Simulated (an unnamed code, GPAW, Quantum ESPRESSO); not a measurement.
## Monolayer T-NiO2: surface electronic structure

Wanted: the bands by layer, the work function or ionisation potential, and valence spectra of monolayer T-NiO2.

Calculated with the unnamed code, Quantum ESPRESSO 7.5 and GPAW 26.7.0; DFT, LDA+U, plane-wave PAW, default files, scalar-relativistic, in the first sound run; inputs show where later runs differ.

## (1) The starting structure

The structure is trigonal, space group P-3m1 (No. 164). The conventional cell has a = 2.799 Å, b = 2.799 Å, c = 4.618 Å, α = 90.00°, β = 90.00°, γ = 120.00°. Ni has 6 O at 1.88 Å nearest. Nearest to O lie 3 Ni at 1.88 Å. Farther neighbours and most contacts between anions are not listed.

As a file:

```cif
data_structure
_symmetry_space_group_name_H-M 'P-3m1'
_symmetry_Int_Tables_number 164
_cell_length_a 2.7988
_cell_length_b 2.7988
_cell_length_c 4.6183
_cell_angle_alpha 90.000
_cell_angle_beta 90.000
_cell_angle_gamma 120.000
_cell_volume 31.33
loop_
_atom_site_label
_atom_site_type_symbol
_atom_site_symmetry_multiplicity
_atom_site_Wyckoff_symbol
_atom_site_fract_x
_atom_site_fract_y
_atom_site_fract_z
_atom_site_occupancy
Ni1 Ni 1 b 0.00000 0.00000 0.50000 1
O1 O 2 d 0.33333 0.66667 0.29396 1
```

## (2) The crystal that the slab is cut from

The crystal itself, as given and without relaxation, is the reference for what the surface changes.

input.yaml

```yaml
crystal:
  lattice:
    - [2.798781865, 0.0, 0.0]
    - [-1.3993909325, 2.4238161948, 0.0]
    - [0.0, 0.0, 4.618273]
  atoms:
    - { symbol: Ni, position: [0.0, 0.0, 0.5], spin: 1.0 }
    - { symbol: O, position: [0.3333333333, 0.6666666667, 0.293961] }
    - { symbol: O, position: [0.6666666667, 0.3333333333, 0.706039] }
magnetization:
  spin_polarized: true
kpoints:
  mp_grid: { grid: [12, 12, 6] }
scf:
  occupations: { method: fermi_dirac, width: 0.02 }
  n_extra_bands: 12
hamiltonian:
  xc: lda
  pseudopotentials: { kind: paw }
  hubbard: [{ species: Ni, l: d, u_eff: 6.2 }]
output:
  forces: true
  stress: true
  efg: { contact_densities: true }
  dos:
    projected: true
    de: 0.05
    e_range: [-30, 12]
    nscf_kmesh: { grid: [18, 18, 10] }
```

Launch:

```bash
dft run input.yaml --threads 4 --pin off --max-ram 12288MiB --backend cpu --events-out ev --progress --plain --runs-dir out
```

Numbers of over 12 decimals in the logs are rounded to 6 here.

Log:

```text
Ni: projections on atomic orbitals take those of the free atom [Ne] 3s2 3p6 3d8 4s2, of charge +0.00 (hamiltonian.pseudopotentials.projection_atoms); the dataset's partial waves leave at most 1.6e-6 of an orbital's norm unspanned inside its sphere
O: projections on atomic orbitals take those of the free atom [He] 2s2 2p4, of charge +0.00 (hamiltonian.pseudopotentials.projection_atoms); the dataset's partial waves leave at most 1.9e-8 of an orbital's norm unspanned inside its sphere
scf.n_extra_bands = 12 over 15 filled bands (N_el = 30.0): the run solves 27 bands
Engine: dft, x86_64-unknown-linux-gnu
Pseudopotentials: kind: paw
Pseudopotential: Ni, paw, valence charge 18, recommended cutoff 420 eV (normal), Ni.paw
Pseudopotential: O, paw, valence charge 6, recommended cutoff 420 eV (normal), O.paw
Functional definition: SPW92
  exchange = slater_x
  correlation = pw_c
Crystal: 3 atoms, lattice volume = 31.329 Å³
Basis set: ecut = 420 eV, 603 PW (Γ)
Bands: 27, of which v1, the nominal top of the filled ones, is band 15 counted from 1 (14 counted from 0)
Symmetry: 12 space group operations
Space group: P-3m1 (ITA 164), of the structure as read, at distance tolerance 3.2e-5 Å
Magnetic group: BNS 164.85 (UNI 1315), of the structure as read, at distance tolerance 3.2e-5 Å
k-points: 100 of 864
Non-local potential: Ni, projectors of the file, l = 0: 3, l = 1: 2, l = 2: 3, l = 3: 1
Non-local potential: O, projectors of the file, l = 0: 2, l = 1: 2, l = 2: 1
PAW form: soft (Blöchl's): semilocal exchange-correlation on the pseudo side does not see the compensation charge
PAW frozen core: Ni, regenerated for the run's functional, and the local potential with it (the file was generated under x = pbe(κ = 0.804, μ = 0.219515), c = pbe(β = 0.066725))
PAW frozen core: O, regenerated for the run's functional, and the local potential with it (the file was generated under x = pbe(κ = 0.804, μ = 0.219515), c = pbe(β = 0.066725))
PAW one-centre angular grid: Ni, 590 points (default); XC on 64 Gauss nodes
PAW one-centre angular grid: O, 110 points (default); XC on 64 Gauss nodes
Initial density: superposition of atomic densities (chi_scale 0.1, normalization cell, long waves kept (reshape's long-wave potential 0.19 eV rms))
Starting moments: Σ|m| = 1 μB on 1 of 3 sites
Initial wavefunctions: pseudopotential atomic-orbital guess
Functional: x = slater, c = lda
SCF iter   1: F=—  HF=-6882.981373 eV  |F-HF|=—  |Δ(HF+E_count)|=         —  Δρ=2.68e-1 (↑1.44e-1 ↓2.68e-1)  dr2=4.50e1  dr2_m=1.36e0  M=0.123 μB ∫|m|=0.189 μB  β_m=0.30  ethr=3.10e-3  ⟨swp⟩=5.4  Hψ=23473  notcnv=0  defer=189
preconditioner: auto → none  [metal: Δε(μ)=0.010 eV  Ē_g=23.612 eV  σ=0.020 eV  W_gap=0.13  n_scr=8 (ndim 8)  ℏωp=31.1 eV  f_vac=0.147  D(μ)=1.64/eV (n_scr^D=22)  sad-step TF]
SCF iter   2: F=—  HF=-6877.419599 eV  |F-HF|=—  |Δ(HF+E_count)|=    5.56e0  Δρ=9.11e-2 (↑9.11e-2 ↓5.84e-2)  dr2=1.69e0  dr2_m=4.52e-1  M=0.000 μB ∫|m|=0.501 μB  β_m=0.30  ethr=3.10e-3  ⟨swp⟩=3.4  Hψ=13773  notcnv=0  defer=729
SCF iter   3: F=—  HF=-6877.197547 eV  |F-HF|=—  |Δ(HF+E_count)|=   2.22e-1  Δρ=5.11e-2 (↑5.11e-2 ↓3.91e-2)  dr2=3.94e-1  dr2_m=2.40e-1  M=0.000 μB ∫|m|=0.478 μB  β_m=0.30  ethr=3.10e-3  ⟨swp⟩=2.8  Hψ=10568  notcnv=0  defer=848
SCF iter   4: F=—  HF=-6877.331773 eV  |F-HF|=—  |Δ(HF+E_count)|=   1.34e-1  Δρ=2.55e-2 (↑2.55e-2 ↓2.26e-2)  dr2=3.44e-2  dr2_m=1.26e-1  M=0.000 μB ∫|m|=0.464 μB  β_m=0.30  ethr=1.31e-3  ⟨swp⟩=3.0  Hψ=11144  notcnv=0  defer=901
SCF iter   5: F=—  HF=-6877.530045 eV  |F-HF|=—  |Δ(HF+E_count)|=   1.98e-1  Δρ=2.83e-2 (↑2.83e-2 ↓1.11e-2)  dr2=1.75e-1  dr2_m=7.05e-2  M=0.000 μB ∫|m|=0.447 μB  β_m=0.30  ethr=1.15e-4  ⟨swp⟩=2.0  Hψ=8304  notcnv=0  defer=929
SCF iter   6: F=—  HF=-6877.621517 eV  |F-HF|=—  |Δ(HF+E_count)|=   9.15e-2  Δρ=1.64e-2 (↑8.40e-3 ↓1.64e-2)  dr2=3.16e-2  dr2_m=3.85e-2  M=0.000 μB ∫|m|=0.433 μB  β_m=0.30  ethr=1.15e-4  ⟨swp⟩=3.1  Hψ=9690  notcnv=0  defer=914
Mixer restart at iter 6: flushing history
spin-set hold released at iteration 6 (site moments contracting): the magnetisation degrees of freedom join the quasi-Newton model from the next iteration; the mixer history was flushed
SCF iter   7: F=—  HF=-6877.676371 eV  |F-HF|=—  |Δ(HF+E_count)|=   5.49e-2  Δρ=2.24e-2 (↑2.24e-2 ↓8.68e-3)  dr2=1.91e-1  dr2_m=2.42e-2  M=0.000 μB ∫|m|=0.417 μB  β_m=0.33  ethr=1.05e-4  ⟨swp⟩=2.8  Hψ=9845  notcnv=0  defer=913
SCF iter   8: F=—  HF=-6877.705189 eV  |F-HF|=—  |Δ(HF+E_count)|=   2.88e-2  Δρ=2.03e-2 (↑8.77e-3 ↓2.03e-2)  dr2=1.82e-1  dr2_m=1.42e-2  M=0.000 μB ∫|m|=0.406 μB  β_m=0.09  ethr=1.05e-4  ⟨swp⟩=3.0  Hψ=10183  notcnv=0  defer=913
SCF iter   9: F=—  HF=-6877.698689 eV  |F-HF|=—  |Δ(HF+E_count)|=   6.50e-3  Δρ=6.00e-3 (↑4.91e-3 ↓6.00e-3)  dr2=5.15e-4  dr2_m=8.12e-3  M=0.000 μB ∫|m|=0.392 μB  β_m=0.49  ethr=1.05e-4  ⟨swp⟩=2.0  Hψ=8433  notcnv=0  defer=913
[...]
SCF iter  13: F=—  HF=-6877.717069 eV  |F-HF|=—  |Δ(HF+E_count)|=   2.61e-3  Δρ=4.85e-4 (↑3.77e-4 ↓4.85e-4)  dr2=6.85e-6  dr2_m=4.86e-5  M=0.000 μB ∫|m|=0.069 μB  β_m=0.64  ethr=3.66e-7  ⟨swp⟩=2.7  Hψ=9430  notcnv=0  defer=913
SCF iter  14: F=—  HF=-6877.717275 eV  |F-HF|=—  |Δ(HF+E_count)|=   2.07e-4  Δρ=1.67e-4 (↑1.43e-4 ↓1.67e-4)  dr2=3.87e-6  dr2_m=5.54e-6  M=0.000 μB ∫|m|=0.012 μB  β_m=0.82  ethr=2.28e-8  ⟨swp⟩=2.2  Hψ=9942  notcnv=0  defer=913
SCF iter  15: F=—  HF=-6877.717291 eV  |F-HF|=—  |Δ(HF+E_count)|=   1.60e-5  Δρ=6.38e-5 (↑6.38e-5 ↓5.86e-5)  dr2=1.25e-6  dr2_m=7.24e-7  M=0.000 μB ∫|m|=0.001 μB  β_m=0.91  ethr=1.29e-8  ⟨swp⟩=2.1  Hψ=6984  notcnv=0  defer=913
SCF iter  16: F=—  HF=-6877.717293 eV  |F-HF|=—  |Δ(HF+E_count)|=   1.61e-6  Δρ=2.88e-5 (↑2.65e-5 ↓2.88e-5)  dr2=4.44e-7  dr2_m=1.37e-7  M=0.000 μB ∫|m|=0.001 μB  β_m=0.91  ethr=4.18e-9  ⟨swp⟩=2.0  Hψ=6410  notcnv=0  defer=913
SCF iter  17: F=—  HF=-6877.717293 eV  |F-HF|=—  |Δ(HF+E_count)|=   2.16e-7  Δρ=2.35e-5 (↑2.35e-5 ↓1.83e-5)  dr2=3.42e-7  dr2_m=1.14e-8  M=0.000 μB ∫|m|=0.000 μB  β_m=0.89  ethr=1.48e-9  ⟨swp⟩=2.0  Hψ=6399  notcnv=0  defer=913
iter 18 did not close the SCF: its close was put off for a magnetic moment that had not settled (scf_convergence_deferred on its scf_iter line)
SCF iter  18: F=-6877.717293 eV  HF=-6877.717293 eV  |F-HF|=2.03e-8  |Δ(HF+E_count)|=   1.70e-8  Δρ=4.99e-6 (↑4.99e-6 ↓4.96e-6)  dr2=2.43e-8  dr2_m=1.11e-10  M=0.000 μB ∫|m|=0.000 μB  β_m=0.92  ethr=3.33e-10  ⟨swp⟩=9.0  Hψ=25820  notcnv=0
iter 19 did not close the SCF: its close was put off for a magnetic moment that had not settled (scf_convergence_deferred on its scf_iter line)
SCF iter  19: F=-6877.717293 eV  HF=-6877.717293 eV  |F-HF|=2.77e-9  |Δ(HF+E_count)|=   1.81e-9  Δρ=2.05e-6 (↑2.05e-6 ↓1.39e-6)  dr2=3.12e-9  dr2_m=4.09e-11  M=0.000 μB ∫|m|=0.000 μB  β_m=0.77  ethr=8.09e-11  ⟨swp⟩=2.0  Hψ=13672  notcnv=0
SCF iter  20: F=-6877.717293 eV  HF=-6877.717293 eV  |F-HF|=2.91e-11  |Δ(HF+E_count)|=  1.70e-10  Δρ=3.10e-7 (↑9.90e-8 ↓3.10e-7)  dr2=2.99e-11  dr2_m=5.02e-12  M=0.000 μB ∫|m|=0.000 μB  ethr=1.04e-11  ⟨swp⟩=1.1  Hψ=10821  notcnv=0
SCF 1 converged in 20 iterations: F = -6877.717293 eV  dr2 = 2.99e-11
  greatest PAW one-centre occupation: 1.001 electrons in one spin orbital (limit 2), on the Ni atom at site 0 (counted from 0), in its partial waves of l = 1
WARN: the starting moments were not kept: the SCF closed with an absolute magnetisation of 2.5e-5 μB, where they sum to 1 μB in size (1 site). That is at most 0.1 of that sum. Measured as dr2_m measures the in/out step, that magnetisation stands 5.6e-10 eV from none, at or under the dr2_threshold of 1.0e-7 eV: it is no larger than a step whose dr2_m would equal this threshold. The system may hold no moment; this SCF  [...]
NSCF: frozen V_eff on 330 k-points
SCF converged after 20 iterations
Magnetization: 0.0000 μB (15.0000 up, 15.0000 down)
Absolute magnetization: 0.0000 μB (∫|ρ↑−ρ↓|, with the PAW one-centre terms)
Spin contamination: 0.0000 ħ² per cell (⟨S²⟩ above its minimum at these occupations)
Per-site moments (μB) at R_I (Å): [(1.2017878801556984e-5, 0.773533), (-5.592715073501308e-6, 0.773533), (-5.592715073426419e-6, 0.773533)]
Free energy (F): -6877.717293 eV
Harris-Foulkes:  -6877.717293 eV  (|F-HF|=2.91e-11)
Internal energy: -6877.717293 eV  (E = F + TS)
E sigma→0 (E₀):  -6877.717293 eV
Fermi energy:    7.020405 eV
--- Per-component energies (eV) ---
  E_band       = -524.149992
  E_kinetic    = 621.707982
  E_local      = -6066.888084  (includes V_loc(G=0)·N_el)
  E_nonlocal   = 730.805147
  E_hartree    = 2541.569568
  E_xc         = -227.573472
  E_vxc        = -293.308194  (∫ρ·V_xc dr)
  E_hubbard    = 3.168969  (on-site DFT+U / exact-exchange correction)
  E_vhub       = -19.160683  (the Hubbard potential's part of the band-sum identity)
  E_paw        = -1846.805525  (= ΣΔE_a)
  E_vpaw       = -580.449645  (= ΣTr[D̂ρ^β])
  E_aug_tail   = 0.004732  (compensation charges beyond the density's cutoff)
  E_ewald      = -2634.334574
  E_core_change = 0.627963  (= ΣΔE_core)
  E_smearing   = -0.000000  (= −TS)
  E_closure    = 0.000000  (closes the sum)
  Σ components = -6877.717293   (vs F -6877.717293, Δ=0.00e0)
--- Forces (eV/Å), atoms counted from 1 ---
  atom   1  Ni     0.00000000     0.00000000     0.00000000
  atom   2  O     -0.00000000     0.00000000     0.67120732
  atom   3  O      0.00000000    -0.00000000    -0.67120732
  max |Σ_I F_I| component: 9.25e-18 eV/Å
--- Stress (GPa, compression-positive) ---
      -11.548985       0.000000      -0.000000
        0.000000     -11.548985       0.000000
        0.000000       0.000000      -8.067013
  P = ⅓ Tr σ = -10.3883 GPa (-103.883 kbar)
--- PAW observables at the nuclei: V_zz in 10²¹ V/m², potentials from the cell's mean, atoms counted from 1 ---
  atom   1  Ni V_zz =    -2.860754   η = 0.0000   by run symmetry: allowed
            electrostatic potential = -3564.149370 V   contact ρ = 129699.443336 e/Å³   contact ρ_s (e/Å³): all electrons +0.000006, valence +0.000043
  atom   2  O  V_zz =    -3.607101   η = 0.0000   by run symmetry: allowed
            electrostatic potential = -620.878015 V   contact ρ = 2128.987767 e/Å³   contact ρ_s (e/Å³): all electrons +0.000010, valence -0.000001
  atom   3  O  V_zz =    -3.607101   η = 0.0000   by run symmetry: allowed
            electrostatic potential = -620.878015 V   contact ρ = 2128.987767 e/Å³   contact ρ_s (e/Å³): all electrons +0.000010, valence -0.000001
--- Band table (eV; the first three rows and the last of 200) ---
  k-point 0 ↑: bands = [... 11 lower, 5.0509, 5.7934, 5.7934, 6.1201, 8.9651, 8.9651, 14.3785, 17.8043, ... 8 higher]
  k-point 1 ↑: bands = [... 11 lower, 5.0072, 5.7832, 5.7832, 5.9696, 8.9755, 8.9755, 14.7113, 17.7170, ... 8 higher]
  k-point 2 ↑: bands = [... 11 lower, 4.8709, 5.7188, 5.7649, 5.7649, 8.9972, 8.9972, 15.5511, 17.3409, ... 8 higher]
  k-point 99 ↓: bands = [... 11 lower, 3.0468, 3.8510, 4.7566, 4.7566, 8.4170, 8.4170, 20.1583, 21.4820, ... 8 higher]
Occupation matrices written to <dir>
```

It took 19 s on 4 threads of Intel Xeon Platinum 8259CL at 2.50GHz (Skylake/Cascade Lake), shared host; peak memory 0.75 GiB.

The column dr2 measures how far the density is from self-consistency, as an energy; F and HF (Harris–Foulkes) agree once it is small.

This step gave:

| Property | Result |
| --- | --- |
| free energy | -6877.7173 eV |
| Fermi energy | 7.020 eV |
| symmetry operations | 12 |
| pressure | -10.39 GPa |
| gap on the k-mesh | 1.345 eV |
| zero of energy | valence-band maximum |
| share of occupied states in no projected shell | 0.005 of the occupied states in the window |

Simulated valence spectra by photon energy, shown to 13 eV, since a deeper line would dwarf them at some energies; the 100 % can be that line's tail at the edge; this run's widths, added to any smearing of the DOS itself: Gaussian 0.6 eV, Lorentzian 0.1 eV plus 0.03 an eV of depth. The intensity by binding energy, zero at the valence-band maximum; values in % of the maximum within 13 eV:

```csv
binding energy (eV),21.2 eV,40.8 eV,1486.7 eV,5414.7 eV
-1.0,1.43,1.52,0.866,1.09
-0.5,4.18,4.12,1.56,1.86
0.0,28.8,27.1,6.96,7.76
0.5,73.6,70.0,19.8,21.5
1.0,99.4,97.9,36.3,39.4
1.5,93.5,96.3,46.6,53.8
2.0,63.8,68.5,40.7,51.8
2.5,55.3,63.0,45.4,58.1
3.0,40.1,51.3,47.9,55.6
3.5,49.4,68.7,73.3,75.1
4.0,64.9,90.7,96.6,96.5
4.5,62.3,89.7,99.8,99.8
5.0,48.1,70.5,80.5,79.1
5.5,39.7,57.5,64.8,64.3
6.0,34.4,49.5,54.9,54.1
6.5,31.4,44.3,47.9,48.6
7.0,17.3,23.9,25.2,28.0
7.5,4.96,6.83,7.33,8.61
8.0,1.73,2.43,2.76,3.51
8.5,1.02,1.45,1.76,2.50
9.0,0.709,1.03,1.34,2.16
9.5,0.534,0.793,1.13,2.05
10.0,0.422,0.648,1.03,2.07
10.5,0.344,0.552,0.984,2.19
11.0,0.287,0.489,0.994,2.41
11.5,-,0.450,1.05,2.74
12.0,-,0.431,1.16,3.21
12.5,-,0.431,1.34,3.88
```

Maxima picked by a test of local sharpness, so broad peaks and shoulders can be missing; peaks within 0.45 eV of a curve's cut are left out. Valence peaks, by row:

```
photon energy (eV)  binding energy (eV)  height (% of the maximum within 13 eV)  main shell  its share (%)
              21.2                4.076                                   65.06        O 2p          75.42
              21.2                1.076                                     100        O 2p          95.29
              40.8                16.68                                   19.44        O 2s          79.56
              40.8                4.026                                    90.8       Ni 3d          51.13
              40.8                1.226                                     100        O 2p          84.15
              1487                16.68                                   113.1        O 2s          94.35
              1487                4.526                                     100       Ni 3d          92.01
              1487                4.026                                   96.67       Ni 3d          90.61
              1487                1.526                                   46.69       Ni 3d          70.45
              5415                16.68                                   366.4        O 2s          96.79
              5415                4.526                                     100       Ni 3d          78.29
              5415                2.526                                   58.18       Ni 3d          52.23
              5415                1.626                                   54.65       Ni 3d          50.97
```

The spectra weight each projected shell by its atomic cross section (Dirac–Hartree–Slater) and angular factor, for linear light with the analyser at 54.7° from the polarisation. Broadening, on top of any smearing of the DOS itself: a Gaussian of 0.6 eV and a Lorentzian of 0.1 eV plus 0.03 times the binding energy (full widths), Fermi edge at 300 K. Curves are cut 10 eV under the photon energy, above any shell that the free atom's threshold puts out of reach, or at the lower edge of the window: 11.2 eV at 21.2 eV, 20.3 eV at 40.8 eV, 20.3 eV at 1486.7 eV and 20.3 eV at 5414.7 eV. Dipole terms alone, which is rough above 3 keV; no background, satellites or final-state effects.

How the area divides among the shells (%):

```
shell  21.2 eV  40.8 eV  1486.7 eV  5414.7 eV
Ni 4s      0.0      0.1        1.7        7.9
Ni 3d     15.3     35.0       57.0       26.1
 O 2s      0.0      5.9       35.2       62.8
 O 2p     84.7     58.9        5.9        3.0
```

The starting moments died away, so the state found is non-magnetic.

[end of part 1 of 7]

[Logs are printed without paths, hosts, clocks, repeated set-up lines and the standing remarks that a program may print on its own settings, such as how far it seeks lower states.]

[Hosts, paths, dates, database ids (printed as entryN), source tags and the programs' standing remarks are cut or masked in the printed files.]

[Maps of the electrostatic potential energy from the unnamed code leave out the sawtooth potential of an applied field or a dipole correction, so their vacuum need not be flat; work functions include it.]
